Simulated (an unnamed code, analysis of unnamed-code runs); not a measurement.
## Na2MoO4 (Fd-3m): Na_i (8-fold void), q = −1

How does the lattice of Na2MoO4 (Fd-3m) respond to Na_i (8-fold void) at charge −1, and which states lie at the filling edge? The model is a cell of 56 host atoms with 1 Na put in.

Calculated with the unnamed code; plane-wave PAW DFT, PBEsol; relaxation and single points of a defect supercell at fixed charge in a uniform background.

**1. Set-up**

The cell holds 57 atoms: 17 Na, 8 Mo and 32 O. Its edges and angles: a = 9.086 Å, b = 9.086 Å, c = 9.086 Å, α = 90.0°, β = 90.0°, γ = 90.0°. It derives from Na2MoO4 (space group Fd-3m). Nearest the centre at fractional (0.000, 1.000, 0.000): Na57 at 0.00 Å, Na15 at 1.97 Å, Na12 at 1.97 Å, Na6 at 1.97 Å, Na1 at 1.97 Å, O28 at 2.16 Å, O41 at 2.16 Å, O55 at 2.16 Å. The cell carries charge −1.

Screening for the image-charge correction: ε∞ = 2.94, ε0 = 6.43, from a response run on this crystal (DFPT, PBEsol) at that run's own cell.

The cell's shortest repeat is 9.1 Å.

The run is spin-polarised, with the moment locked to 2 μB.

**2. Relaxing the atoms, PBEsol**

Each atom starts 0.05 Å or so off its site in a random direction: a symmetric start keeps its symmetry, and would miss off-centre moves and Jahn–Teller distortions. Forces are taken at the zone centre alone. The cell holds 1 electron more than the neutral one, with a uniform background that keeps it neutral on the whole. The moment is locked at 2 μB to get this spin state; other moments, where tried, are runs of their own.

File qm1_M2.relax_smeared/input.yaml:

```yaml
crystal:
  lattice:
    - [9.08595436, 0.0, 0.0]
    - [0.0, 9.08595436, 0.0]
    - [0.0, 0.0, 9.08595436]
  atoms:
    - { symbol: Na, position: [0.125, 0.125, 0.125] }
    - { symbol: Na, position: [0.125, 0.625, 0.625] }
    - { symbol: Na, position: [0.625, 0.125, 0.625] }
    - { symbol: Na, position: [0.625, 0.625, 0.125] }
    - { symbol: Na, position: [0.125, 0.375, 0.375] }
    - { symbol: Na, position: [0.125, 0.875, 0.875] }
    - { symbol: Na, position: [0.625, 0.375, 0.875] }
    - { symbol: Na, position: [0.625, 0.875, 0.375] }
    - { symbol: Na, position: [0.375, 0.375, 0.125] }
    - { symbol: Na, position: [0.375, 0.875, 0.625] }
    - { symbol: Na, position: [0.875, 0.375, 0.625] }
    - { symbol: Na, position: [0.875, 0.875, 0.125] }
    - { symbol: Na, position: [0.375, 0.125, 0.375] }
    - { symbol: Na, position: [0.375, 0.625, 0.875] }
    - { symbol: Na, position: [0.875, 0.125, 0.875] }
    - { symbol: Na, position: [0.875, 0.625, 0.375] }
    - { symbol: Mo, position: [0.0, 0.0, 0.5] }
    - { symbol: Mo, position: [0.0, 0.5, 0.0] }
    - { symbol: Mo, position: [0.5, 0.0, 0.0] }
    - { symbol: Mo, position: [0.5, 0.5, 0.5] }
    - { symbol: Mo, position: [0.25, 0.25, 0.75] }
    - { symbol: Mo, position: [0.25, 0.75, 0.25] }
    - { symbol: Mo, position: [0.75, 0.25, 0.25] }
    - { symbol: Mo, position: [0.75, 0.75, 0.75] }
    - { symbol: O, position: [0.36275191, 0.36275191, 0.86275191] }
    - { symbol: O, position: [0.36275191, 0.86275191, 0.36275191] }
    - { symbol: O, position: [0.86275191, 0.36275191, 0.36275191] }
    - { symbol: O, position: [0.86275191, 0.86275191, 0.86275191] }
    - { symbol: O, position: [0.38724809, 0.11275191, 0.11275191] }
    - { symbol: O, position: [0.38724809, 0.61275191, 0.61275191] }
    - { symbol: O, position: [0.88724809, 0.11275191, 0.61275191] }
    - { symbol: O, position: [0.88724809, 0.61275191, 0.11275191] }
    - { symbol: O, position: [0.11275191, 0.11275191, 0.38724809] }
    - { symbol: O, position: [0.11275191, 0.61275191, 0.88724809] }
    - { symbol: O, position: [0.61275191, 0.11275191, 0.88724809] }
    - { symbol: O, position: [0.61275191, 0.61275191, 0.38724809] }
    - { symbol: O, position: [0.11275191, 0.38724809, 0.11275191] }
    - { symbol: O, position: [0.11275191, 0.88724809, 0.61275191] }
    - { symbol: O, position: [0.61275191, 0.38724809, 0.61275191] }
    - { symbol: O, position: [0.61275191, 0.88724809, 0.11275191] }
    - { symbol: O, position: [0.13724809, 0.13724809, 0.86275191] }
    - { symbol: O, position: [0.13724809, 0.63724809, 0.36275191] }
    - { symbol: O, position: [0.63724809, 0.13724809, 0.36275191] }
    - { symbol: O, position: [0.63724809, 0.63724809, 0.86275191] }
    - { symbol: O, position: [0.13724809, 0.36275191, 0.63724809] }
    - { symbol: O, position: [0.13724809, 0.86275191, 0.13724809] }
    - { symbol: O, position: [0.63724809, 0.36275191, 0.13724809] }
    - { symbol: O, position: [0.63724809, 0.86275191, 0.63724809] }
    - { symbol: O, position: [0.38724809, 0.38724809, 0.38724809] }
    - { symbol: O, position: [0.38724809, 0.88724809, 0.88724809] }
    - { symbol: O, position: [0.88724809, 0.38724809, 0.88724809] }
    - { symbol: O, position: [0.88724809, 0.88724809, 0.38724809] }
    - { symbol: O, position: [0.36275191, 0.13724809, 0.63724809] }
    - { symbol: O, position: [0.36275191, 0.63724809, 0.13724809] }
    - { symbol: O, position: [0.86275191, 0.13724809, 0.13724809] }
    - { symbol: O, position: [0.86275191, 0.63724809, 0.63724809] }
  supercell: [1, 1, 1]
  defects: [{ interstitial: { symbol: Na, position: [0.0, 1.0, 0.0] } }]
total_charge: -1
basis:
  ecutwfc: 420
  xc_grid: 2
hamiltonian:
  xc: pbesol
  pseudopotentials: { kind: paw, paw: { folder: soft_1 }, xc_functional: pbe }
kpoints:
  mp_grid: { grid: [1, 1, 1] }
magnetization:
  spin_polarized: true
  initial_magnetization: 2
  spin_locking: { lock_magnetization: hard }
scf:
  occupations: { method: fermi_dirac, width: 0.01 }
  max_iter: 100
output:
  forces: true
  charged_corrections: { epsilon: 2.94, static_epsilon: 6.43 }
relax:
  f_tol: 0.01
  max_steps: 80
  random_displacement: { amplitude: 0.05, seed: 6313 }
checkpoint:
  write: "../qm1_M2.relax_smeared.run"
  compress: false
  write_wavefunctions: true
  write_every: 100000
```

Run with:

```console
> dft run input.yaml --threads 4 --pin off --max-ram 7536MiB --backend cpu --events-out ev --progress --plain --runs-dir out
```

Numbers of over 12 decimals in the logs are rounded to 6 here.

Output:

```text
[... repeated set-up lines and file paths are left out, and long positions are rounded to six places ...]
Engine: dft, aarch64-unknown-linux-gnu
Pseudopotentials: kind: paw
Pseudopotential: Na, paw, valence charge 9, recommended cutoff 420 eV (normal), soft_1/Na.paw
Pseudopotential: Mo, paw, valence charge 14, recommended cutoff 420 eV (normal), soft_1/Mo.paw
Pseudopotential: O, paw, valence charge 6, recommended cutoff 420 eV (normal), soft_1/O.paw
Functional definition: PBEsol
  exchange = pbesol_x
  correlation = pbesol_c
Crystal: 57 atoms, lattice volume = 750.087 Å³
Basis set: ecut = 420 eV, 14771 PW (Γ), exchange–correlation on 128×128×128 points (8 copies of the dense FFT grid, shifted against one another)
Bands: 287, of which v1, the nominal top of the filled ones, is band 229 counted from 1 (228 counted from 0)
Symmetry: 1 space group operations
k-points: 1
Non-local potential: Na, projectors of the file, l = 0: 3, l = 1: 2, l = 2: 1
Non-local potential: Mo, projectors of the file, l = 0: 3, l = 1: 2, l = 2: 2, l = 3: 1
Non-local potential: O, projectors of the file, l = 0: 2, l = 1: 2, l = 2: 1
PAW form: soft (Blöchl's): semilocal exchange-correlation on the pseudo side does not see the compensation charge
PAW frozen core: Na, regenerated for the run's functional, and the local potential with it (the file was generated under x = pbe(κ = 0.804, μ = 0.219515), c = pbe(β = 0.066725))
PAW frozen core: Mo, regenerated for the run's functional, and the local potential with it (the file was generated under x = pbe(κ = 0.804, μ = 0.219515), c = pbe(β = 0.066725))
PAW frozen core: O, regenerated for the run's functional, and the local potential with it (the file was generated under x = pbe(κ = 0.804, μ = 0.219515), c = pbe(β = 0.066725))
PAW one-centre angular grid: Na, 110 points (default); XC on 64 Gauss nodes
PAW one-centre angular grid: Mo, 590 points (default); XC on 64 Gauss nodes
PAW one-centre angular grid: O, 110 points (default); XC on 64 Gauss nodes
Initial density: superposition of atomic densities (chi_scale 0.1, normalization cell, long waves kept (reshape's long-wave potential 0.43 eV rms))
Starting moments: Σ|m| = 2 μB on 57 of 57 sites
Initial wavefunctions: pseudopotential atomic-orbital guess
Functional: x = pbesol(κ = 0.804, μ = 0.123457), c = pbesol(β = 0.046)
SCF iter   1: F=—  HF=-82223.554579 eV  |F-HF|=—  |Δ(HF+E_count)|=         —  Δρ=5.55e-2 (↑5.55e-2 ↓5.48e-2)  dr2=1.92e2  dr2_m=7.45e-2  M=2.000 μB ∫|m|=2.008 μB  β_m=0.30  ethr=3.10e-3  ⟨swp⟩=6.0  Hψ=2196  notcnv=0
preconditioner: auto → Resta (q_TF=auto, 2.513 Å⁻¹)  ε∞=6.9  [insulator: Δε(μ)=0.155 eV  Ē_g=7.770 eV  σ=0.010 eV  W_gap=1.00  n_scr=202 (ndim 8)  ℏωp=18.9 eV  f_vac=0.000  D(μ)=0.09/eV (n_scr^D=0)  ε∞_Penn≈6.9]
spin=Collinear: Resta preconditioning applied to the charge; magnetization (m = ρ↑ − ρ↓) channel mixes plain (no charge-response kernel on spin).
SCF iter   2: F=—  HF=-82225.040445 eV  |F-HF|=—  |Δ(HF+E_count)|=    1.49e0  Δρ=3.56e-2 (↑3.55e-2 ↓3.56e-2)  dr2=8.72e1  dr2_m=2.33e-2  M=2.000 μB ∫|m|=2.013 μB  β_m=0.57  ethr=3.10e-3  ⟨swp⟩=3.0  Hψ=1089  notcnv=0  defer=104
SCF iter   3: F=—  HF=-82237.007876 eV  |F-HF|=—  |Δ(HF+E_count)|=    1.20e1  Δρ=1.23e-2 (↑1.23e-2 ↓1.02e-2)  dr2=5.63e0  dr2_m=1.11e-1  M=2.000 μB ∫|m|=2.030 μB  β_m=0.75  ethr=3.10e-3  ⟨swp⟩=5.0  Hψ=1098  notcnv=0  defer=98
SCF iter   4: F=—  HF=-82236.641514 eV  |F-HF|=—  |Δ(HF+E_count)|=   3.66e-1  Δρ=4.91e-3 (↑4.91e-3 ↓3.75e-3)  dr2=7.31e-1  dr2_m=1.56e-2  M=2.000 μB ∫|m|=2.042 μB  β_m=0.79  ethr=1.23e-3  ⟨swp⟩=4.5  Hψ=1108  notcnv=0  defer=93
SCF iter   5: F=—  HF=-82236.712942 eV  |F-HF|=—  |Δ(HF+E_count)|=   7.14e-2  Δρ=2.08e-3 (↑2.08e-3 ↓1.73e-3)  dr2=1.10e-1  dr2_m=3.02e-3  M=2.000 μB ∫|m|=2.071 μB  β_m=0.90  ethr=1.60e-4  ⟨swp⟩=4.0  Hψ=1116  notcnv=0  defer=93
SCF iter   6: F=—  HF=-82236.725784 eV  |F-HF|=—  |Δ(HF+E_count)|=         —  Δρ=7.43e-4 (↑6.73e-4 ↓7.43e-4)  dr2=1.36e-2  dr2_m=4.14e-4  M=2.000 μB ∫|m|=2.086 μB  β_m=0.90  ethr=2.41e-5  ⟨swp⟩=4.5  Hψ=1234  notcnv=0  defer=93
SCF iter   7: F=—  HF=-82236.731398 eV  |F-HF|=—  |Δ(HF+E_count)|=   5.61e-3  Δρ=3.34e-4 (↑3.34e-4 ↓2.00e-4)  dr2=1.96e-3  dr2_m=1.33e-4  M=2.000 μB ∫|m|=2.089 μB  β_m=0.95  ethr=2.97e-6  ⟨swp⟩=3.0  Hψ=910  notcnv=0  defer=93
SCF iter   8: F=—  HF=-82236.732359 eV  |F-HF|=—  |Δ(HF+E_count)|=   9.61e-4  Δρ=1.91e-4 (↑1.91e-4 ↓9.49e-5)  dr2=5.99e-4  dr2_m=4.78e-5  M=2.000 μB ∫|m|=2.089 μB  β_m=0.88  ethr=4.29e-7  ⟨swp⟩=3.0  Hψ=999  notcnv=0  defer=93
SCF iter   9: F=—  HF=-82236.732493 eV  |F-HF|=—  |Δ(HF+E_count)|=   1.34e-4  Δρ=7.45e-5 (↑7.45e-5 ↓3.10e-5)  dr2=9.14e-5  dr2_m=8.85e-6  M=2.000 μB ∫|m|=2.089 μB  β_m=0.85  ethr=1.31e-7  ⟨swp⟩=2.5  Hψ=1003  notcnv=0  defer=93
SCF iter  10: F=—  HF=-82236.732509 eV  |F-HF|=—  |Δ(HF+E_count)|=   1.56e-5  Δρ=2.54e-5 (↑2.54e-5 ↓1.40e-5)  dr2=1.27e-5  dr2_m=9.02e-7  M=2.000 μB ∫|m|=2.089 μB  β_m=0.85  ethr=2.00e-8  ⟨swp⟩=2.0  Hψ=1003  notcnv=0  defer=93
SCF iter  11: F=—  HF=-82236.732511 eV  |F-HF|=—  |Δ(HF+E_count)|=   2.15e-6  Δρ=8.94e-6 (↑8.94e-6 ↓6.49e-6)  dr2=2.38e-6  dr2_m=9.13e-8  M=2.000 μB ∫|m|=2.089 μB  β_m=0.89  ethr=2.78e-9  ⟨swp⟩=2.0  Hψ=892  notcnv=0  defer=93
SCF iter  12: F=—  HF=-82236.732511 eV  |F-HF|=—  |Δ(HF+E_count)|=   4.62e-7  Δρ=4.89e-6 (↑4.89e-6 ↓2.48e-6)  dr2=5.77e-7  dr2_m=3.14e-8  M=2.000 μB ∫|m|=2.089 μB  β_m=0.88  ethr=5.20e-10  ⟨swp⟩=2.0  Hψ=977  notcnv=0  defer=93
SCF iter  13: F=—  HF=-82236.732511 eV  |F-HF|=—  |Δ(HF+E_count)|=   1.08e-7  Δρ=2.11e-6 (↑2.11e-6 ↓1.29e-6)  dr2=8.64e-8  dr2_m=5.34e-9  M=2.000 μB ∫|m|=2.089 μB  β_m=0.89  ethr=1.26e-10  ⟨swp⟩=2.0  Hψ=977  notcnv=0  defer=93
SCF iter  14: F=—  HF=-82236.732511 eV  |F-HF|=—  |Δ(HF+E_count)|=   4.03e-8  Δρ=2.84e-6 (↑2.84e-6 ↓5.67e-7)  dr2=1.54e-7  dr2_m=1.31e-8  M=2.000 μB ∫|m|=2.089 μB  β_m=0.94  ethr=1.89e-11  ⟨swp⟩=1.0  Hψ=1562  notcnv=0
SCF iter  15: F=-82236.732511 eV  HF=-82236.732511 eV  |F-HF|=6.08e-8  |Δ(HF+E_count)|=   4.74e-9  Δρ=1.94e-6 (↑1.94e-6 ↓1.80e-7)  dr2=7.02e-8  dr2_m=6.24e-9  M=2.000 μB ∫|m|=2.089 μB  ethr=1.89e-11  ⟨swp⟩=2.0  Hψ=986  notcnv=0
SCF 1 converged in 15 iterations: F = -82236.732511 eV  dr2 = 7.02e-8
  greatest PAW one-centre occupation: 1.001 electrons in one spin orbital (limit 2), on the Na atom at site 11 (counted from 0), in its partial waves of l = 1
relax step   1: F+E_penalty+E_count = -82236.73251136 eV  Δ(F+E_penalty+E_count) = +0.000e0 eV  max|allowed force component| = 3.412e0 eV/Å  Δτ_max = 0.0000 Å  (15 SCF iters, dr2 threshold 2.50e-6 eV, accepted)
[...]
SCF iter   3: F=—  HF=-82239.836455 eV  |F-HF|=—  |Δ(HF+E_count)|=   1.60e-5  Δρ=3.07e-5 (↑3.07e-5 ↓2.42e-5)  dr2=1.81e-5  dr2_m=1.05e-6  M=2.000 μB ∫|m|=2.086 μB  β_m=0.68  ethr=2.53e-8  ⟨swp⟩=3.0  Hψ=1083  notcnv=0  defer=91
SCF iter   4: F=—  HF=-82239.836462 eV  |F-HF|=—  |Δ(HF+E_count)|=   6.90e-6  Δρ=2.08e-5 (↑2.08e-5 ↓7.80e-6)  dr2=5.97e-6  dr2_m=8.40e-7  M=2.000 μB ∫|m|=2.086 μB  β_m=0.84  ethr=3.95e-9  ⟨swp⟩=2.0  Hψ=1002  notcnv=0  defer=91
SCF iter   5: F=—  HF=-82239.836467 eV  |F-HF|=—  |Δ(HF+E_count)|=   4.18e-6  Δρ=5.82e-6 (↑5.82e-6 ↓4.43e-6)  dr2=1.01e-6  dr2_m=2.56e-8  M=2.000 μB ∫|m|=2.086 μB  β_m=0.91  ethr=1.30e-9  ⟨swp⟩=2.0  Hψ=1038  notcnv=0  defer=91
SCF iter   6: F=—  HF=-82239.836466 eV  |F-HF|=—  |Δ(HF+E_count)|=   1.60e-7  Δρ=5.82e-6 (↑5.82e-6 ↓3.56e-6)  dr2=3.68e-7  dr2_m=5.26e-8  M=2.000 μB ∫|m|=2.086 μB  β_m=0.83  ethr=2.21e-10  ⟨swp⟩=2.0  Hψ=892  notcnv=0  defer=91
SCF iter   7: F=—  HF=-82239.836467 eV  |F-HF|=—  |Δ(HF+E_count)|=   1.49e-7  Δρ=2.11e-6 (↑2.11e-6 ↓7.04e-7)  dr2=4.46e-8  dr2_m=9.60e-9  M=2.000 μB ∫|m|=2.086 μB  β_m=0.92  ethr=8.04e-11  ⟨swp⟩=2.0  Hψ=828  notcnv=0  defer=91
SCF iter   8: F=—  HF=-82239.836467 eV  |F-HF|=—  |Δ(HF+E_count)|=   3.27e-8  Δρ=4.28e-7 (↑4.28e-7 ↓1.78e-7)  dr2=2.97e-9  dr2_m=2.83e-10  M=2.000 μB ∫|m|=2.086 μB  β_m=0.96  ethr=9.74e-12  ⟨swp⟩=2.0  Hψ=1038  notcnv=0  defer=91
iter 9 did not close the SCF: its close was put off for a magnetic moment that had not settled (scf_convergence_deferred on its scf_iter line)
SCF iter   9: F=-82239.836467 eV  HF=-82239.836467 eV  |F-HF|=3.43e-8  |Δ(HF+E_count)|=   4.63e-9  Δρ=1.30e-6 (↑1.30e-6 ↓2.57e-7)  dr2=3.84e-8  dr2_m=2.57e-9  M=2.000 μB ∫|m|=2.086 μB  β_m=0.95  ethr=1.00e-12  ⟨swp⟩=1.0  Hψ=1481  notcnv=0
iter 10 did not close the SCF: its close was put off for a magnetic moment that had not settled (scf_convergence_deferred on its scf_iter line)
SCF iter  10: F=-82239.836467 eV  HF=-82239.836467 eV  |F-HF|=1.07e-8  |Δ(HF+E_count)|=   1.05e-9  Δρ=7.73e-7 (↑7.73e-7 ↓6.29e-8)  dr2=1.20e-8  dr2_m=9.65e-10  M=2.000 μB ∫|m|=2.086 μB  β_m=0.96  ethr=1.00e-12  ⟨swp⟩=1.0  Hψ=1158  notcnv=0
iter 11 did not close the SCF: its close was put off for a magnetic moment that had not settled (scf_convergence_deferred on its scf_iter line)
SCF iter  11: F=-82239.836467 eV  HF=-82239.836467 eV  |F-HF|=9.69e-9  |Δ(HF+E_count)|=  2.91e-11  Δρ=7.60e-7 (↑7.60e-7 ↓6.52e-8)  dr2=1.10e-8  dr2_m=9.22e-10  M=2.000 μB ∫|m|=2.086 μB  β_m=0.88  ethr=1.00e-12  ⟨swp⟩=1.0  Hψ=1156  notcnv=0
SCF iter  12: F=-82239.836467 eV  HF=-82239.836467 eV  |F-HF|=2.10e-9  |Δ(HF+E_count)|=  2.62e-10  Δρ=3.53e-7 (↑3.53e-7 ↓3.49e-8)  dr2=2.39e-9  dr2_m=1.97e-10  M=2.000 μB ∫|m|=2.086 μB  ethr=1.00e-12  ⟨swp⟩=1.0  Hψ=1156  notcnv=0
SCF 6 converged in 12 iterations: F = -82239.836467 eV  dr2 = 2.39e-9
relax step   6: F+E_penalty+E_count = -82239.83646655 eV  Δ(F+E_penalty+E_count) = -1.389e-4 eV  max|allowed force component| = 1.676e-3 eV/Å  Δτ_max = 0.0044 Å  (12 SCF iters, accepted)
NSCF: frozen V_eff on 1 k-points
the band table was solved once a step of the walk had ended and its energy, with any forces and stress, was formed, with the checks that follow a solve (2107 applications of the Hamiltonian). They found nothing against the state; [...]
SCF converged after 12 iterations
Stability checked in part: among states of this total moment the steps that led to this state did not find it unstable. No probe was made; neither looks for a lower state of another moment (fixed_total_moment; see scf.lower_state_search)
Magnetization: 2.0000 μB (230.0000 up, 228.0000 down)
Absolute magnetization: 2.0942 μB (∫|ρ↑−ρ↓|, with the PAW one-centre terms)
Spin contamination: 0.0032 ħ² per cell (⟨S²⟩ above its minimum at these occupations)
Per-site moments (μB) at R_I (Å): [(0.00156702, 0.921108), (0.00131234, 0.970872), (0.00131497, 0.971039), [... 54 left out ...]
Free energy (F): -82239.836467 eV
Harris-Foulkes:  -82239.836467 eV  (|F-HF|=2.10e-9)
Internal energy: -82239.815457 eV  (E = F + TS)
E sigma→0 (E₀):  -82239.825962 eV
Entropy (-TS):   -0.021010 eV (-0.369 meV/atom)
Fermi energy:    8.754846 (↑ 8.754846, ↓ 6.661324) eV
--- Per-component energies (eV) ---
  E_band       = -5651.049055
  E_kinetic    = 10685.671602
  E_local      = -44916.462084  (includes V_loc(G=0)·N_el)
  E_nonlocal   = 7613.254141
  E_hartree    = 15366.298257
  E_xc         = -4284.285379
  E_vxc        = -5456.878589  (∫ρ·V_xc dr)
  E_paw        = -35059.687296  (= ΣΔE_a)
  E_vpaw       = -4309.256956  (= ΣTr[D̂ρ^β])
  E_aug_tail   = 0.026254  (compensation charges beyond the density's cutoff)
  E_ewald      = -31648.364360
  E_core_change = 3.733408  (= ΣΔE_core)
  E_smearing   = -0.021010  (= −TS)
  E_closure    = -0.000000  (closes the sum)
  E_deformation_potential = -14.198304  (in the stress; not in F)
  Σ components = -82239.836467   (vs F -82239.836467, Δ=0.00e0)
--- Forces (eV/Å), atoms counted from 1 ---
  atom   1  Na     0.00006079    -0.00041228    -0.00012669
  atom   2  Na    -0.00040863    -0.00021343    -0.00032347
  [... 3 atoms left out ...]
  atom   6  Na    -0.00008280     0.00033379     0.00008348
  [... 5 atoms left out ...]
  atom  12  Na     0.00031510    -0.00012767    -0.00045809
  [... 2 atoms left out ...]
  atom  15  Na     0.00023057    -0.00025541    -0.00013221
  [... 12 atoms left out ...]
  atom  28  O     -0.00066183    -0.00016676    -0.00050408
  [... 4 atoms left out ...]
  atom  33  O      0.00083029     0.00019591     0.00011621
  [... 7 atoms left out ...]
  atom  41  O      0.00070743     0.00086634    -0.00051349
  [... 4 atoms left out ...]
  atom  46  O      0.00064716    -0.00055405     0.00058573
  [... 8 atoms left out ...]
  atom  55  O     -0.00100586     0.00068615     0.00087009
  [... 1 atom left out ...]
  atom  57  Na    -0.00024247     0.00017556    -0.00000889
  max |Σ_I F_I| component: 1.45e-5 eV/Å
--- Charged-cell corrections in eV (Makov–Payne, q = -1.000 e, ε = 6.430) ---
  F (periodic)     = -82239.836467  (uncorrected; the corrections below are reported, never added to it)
  E_corr1          = +0.349659  (monopole, q²α_M/2εL)
  F Makov-Payne    = -82239.486807  (F + E_corr1; no measured alignment; for a localised charge, not one spread in a band: unchecked)
  no potential alignment in this run, which stands beside a crystal: run the host's input off dft write-host-input, and read the two finished runs by dft place-levels (neither reads a slab, a wire or a sheet, whose cell leaves a vacuum)
--- Band table (eV) ---
  k-point 0 ↑: bands = ["-55.6776", "-55.6382", "-55.6379", "-55.6375", [... 279 left out ...] "14.2925", "14.2925", "14.4234", "14.4551"]
  k-point 0 ↓: bands = ["-55.5676", "-55.4883", "-55.4878", "-55.4872", [... 279 left out ...] "14.3207", "14.3208", "14.4501", "14.4788"]
--- Relaxed structure (6 steps of the walk, 6 accepted, 0 SCFs on fresh bases) ---
  F+E_penalty+E_count = -82239.83646655 eV   max|allowed force component| = 1.676e-3 eV/Å
  atoms:
    - { symbol: Na, position: [0.148821, 0.149156, 0.149556] }
    - { symbol: Na, position: [0.125876, 0.621471, 0.622014] }
    [... 3 atoms left out ...]
    - { symbol: Na, position: [0.148964, 0.851487, 0.851936] }
    [... 5 atoms left out ...]
    - { symbol: Na, position: [0.851323, 0.851608, 0.149605] }
    [... 2 atoms left out ...]
    - { symbol: Na, position: [0.851407, 0.149098, 0.852126] }
    [... 12 atoms left out ...]
    - { symbol: O, position: [0.865039, 0.865113, 0.865639] }
    [... 4 atoms left out ...]
    - { symbol: O, position: [0.115437, 0.115574, 0.390746] }
    [... 7 atoms left out ...]
    - { symbol: O, position: [0.135294, 0.135396, 0.865658] }
    [... 4 atoms left out ...]
    - { symbol: O, position: [0.135345, 0.865108, 0.135965] }
    [... 8 atoms left out ...]
    - { symbol: O, position: [0.865089, 0.135340, 0.135854] }
    [... 1 atom left out ...]
    - { symbol: Na, position: [0.000252, 0.000154, 0.000760] }
```

It took 3.3 min on 4 threads of Arm Neoverse N1, shared host; peak memory 1.5 GiB; 12 min of CPU time.

Relaxation path:

```
step  energy less that of the first step (eV)  largest force component (eV/Å)
   1                                   0.0000                          3.4120
   2                                  -1.9975                          1.3553
   3                                  -2.9837                          0.3818
   4                                  -3.1013                          0.0392
   5                                  -3.1038                          0.0128
   6                                  -3.1040                          0.0017
```

The atoms that moved most (Å, from the sites as typed, ahead of the random displacement, the mean shift of all atoms taken out):

```
atom      dx      dy      dz  length
 Na6   0.216  -0.216  -0.217   0.375
Na12  -0.217  -0.215   0.216   0.374
 Na1   0.215   0.217   0.216   0.374
Na15  -0.216   0.217  -0.215   0.374
 Na5   0.007   0.034   0.035   0.049
Na10   0.034  -0.006  -0.034   0.049
 Na8  -0.034  -0.007   0.034   0.049
 Na7  -0.034   0.034  -0.006   0.049
```

The largest force component ends at 0.0017 eV/Å, within the tolerance of 0.01 eV/Å. The energy fell by 3.10 eV, counted from the randomly displaced start.

Neighbours of Na57 at the end:

```
atom  distance (Å)
 O46         2.126
 O28         2.127
 O41         2.127
 O55         2.127
 Na6         2.341
Na12         2.341
 Na1         2.342
Na15         2.342
```

(Part 1 of 2 ends here.)

[Logs are printed without paths, hosts, clocks, repeated set-up lines and the standing remarks that a program may print on its own settings, such as how far it seeks lower states.]

[Hosts, paths, dates, database ids (printed as entryN), source tags and the programs' standing remarks are cut or masked in the printed files.]

[A defect's name tells the site on which it was built; relaxed atoms can leave that site.]

[For some hosts the program warned that the k-mesh of the response run may be too coarse for force constants and the static dielectric constant; such warnings are not shown here.]
